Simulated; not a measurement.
The system is LuGe2 (Cmcm), space group Cmcm.

Symmetry: Cmcm, No. 63, orthorhombic system. Conventional cell: a = 3.961 Å, b = 15.152 Å, c = 3.843 Å, α = 90.00°, β = 90.00°, γ = 90.00°. Nearest to Lu lie 10 Ge at 2.84 to 3.11 Å. Ge has 4 Ge at 2.76 Å and 4 Lu at 2.97 to 2.98 Å nearest. Nearest to Ge lie 2 Ge at 2.57 Å and 6 Lu at 2.84 to 3.11 Å. Farther neighbours are not listed.

```xyz
6
Lattice="1.9805 -7.5761 0.0000 1.9805 7.5761 0.0000 0.0000 0.0000 3.8430" Properties=species:S:1:pos:R:3 pbc="T T T"
Lu    1.9805   -6.0303    0.9608
Lu    1.9805    6.0303    2.8823
Ge    1.9805    3.7570    0.9608
Ge    1.9805   -3.7570    2.8823
Ge    1.9805   -0.8569    0.9608
Ge    1.9805    0.8569    2.8823
```

Computed with an electronic-structure code: DFT PBEsol, scalar-relativistic, plane waves, PAW; PAW set soft_1. Settings: cutoff 420 eV, 4×4×4 k-mesh, Methfessel-Paxton occupations, smearing width 0.2 eV, 8×8×8 scattering mesh, electron occupations off, 2×2×2 q-mesh, PAW set soft 1. The resistivity is not converged: the component that moves most changes by 79 % between the two finest meshes at 300 K.

Question: Give the Eliashberg function α²F against phonon energy at this level of theory.

λ = 2∫α²F(ω)/ω dω weights soft modes most: the lower half of the spectrum holds 40 % of the area but 54 % of λ. The coupling constant from the curve is λ = 0.57; modes below 13.7 meV give half. The most distinct maxima of the Eliashberg function α²F (α²F) lie at 11.6, 15.5, 16.5, 17.4 and 22.2 meV, the highest at 17.4 meV.

The Eliashberg function α²F has structure finer than the step of the table below, so its rows give means over 1 meV, whole bins alone (the curve runs from 0.115 to 29.4 meV). Peaks (meV: height): α²F 9.1: 0.221, 11.6: 0.34, 15.5: 0.444, 16.5: 0.465, 17.4: 0.498, 22.2: 0.243, 28.7: 0.125; Lu 9.1: 0.104, 10.9: 0.143, 16.5: 0.136, 22.2: 0.0343; Ge 11.6: 0.206, 15.5: 0.371, 16.5: 0.330, 17.4: 0.405, 22.2: 0.209, 28.7: 0.117.

The Eliashberg function α²F by phonon energy; means over each step:

```
phonon energy (meV)      α²F       Lu       Ge
                  1   1.2e-5   1.5e-7        0
                  2   3.0e-4   1.6e-4   1.6e-4
                  3  0.00163   9.0e-4   8.0e-4
                  4  0.00513  0.00265  0.00248
                  5   0.0135  0.00645  0.00704
                  6   0.0647   0.0237   0.0409
                  7   0.0625   0.0240   0.0384
                  8   0.0682   0.0314   0.0368
                  9    0.150   0.0722   0.0781
                 10    0.209   0.0991    0.109
                 11    0.296    0.134    0.162
                 12    0.280    0.113    0.167
                 13    0.252    0.104    0.148
                 14    0.219   0.0798    0.140
                 15    0.248   0.0708    0.177
                 16    0.420   0.0921    0.327
                 17    0.421    0.110    0.310
                 18    0.448   0.0913    0.357
                 19    0.226   0.0567    0.169
                 20   0.0605   0.0152   0.0453
                 21   0.0305  0.00470   0.0258
                 22    0.122   0.0175    0.105
                 23    0.112   0.0141   0.0984
                 24   0.0711   0.0130   0.0580
                 25   0.0333  0.00645   0.0269
                 26   0.0273  0.00289   0.0244
                 27   0.0296  0.00237   0.0272
                 28   0.0541  0.00365   0.0504
```

Run time: 6.8 min on 8 threads of Arm Neoverse V2, shared host (DFPT phonons and electron-phonon coupling, PBEsol, LuGe2, 6 atoms, k-mesh 4×4×4, cutoff 420 eV, q-mesh 2×2×2, dense mesh 8×8×8).

[Logs are printed without paths, hosts, clocks, repeated set-up lines and the standing remarks that a program may print on its own settings, such as how far it seeks lower states.]

[Hosts, paths, dates, database ids (printed as entryN), source tags and the programs' standing remarks are cut or masked in the printed files.]
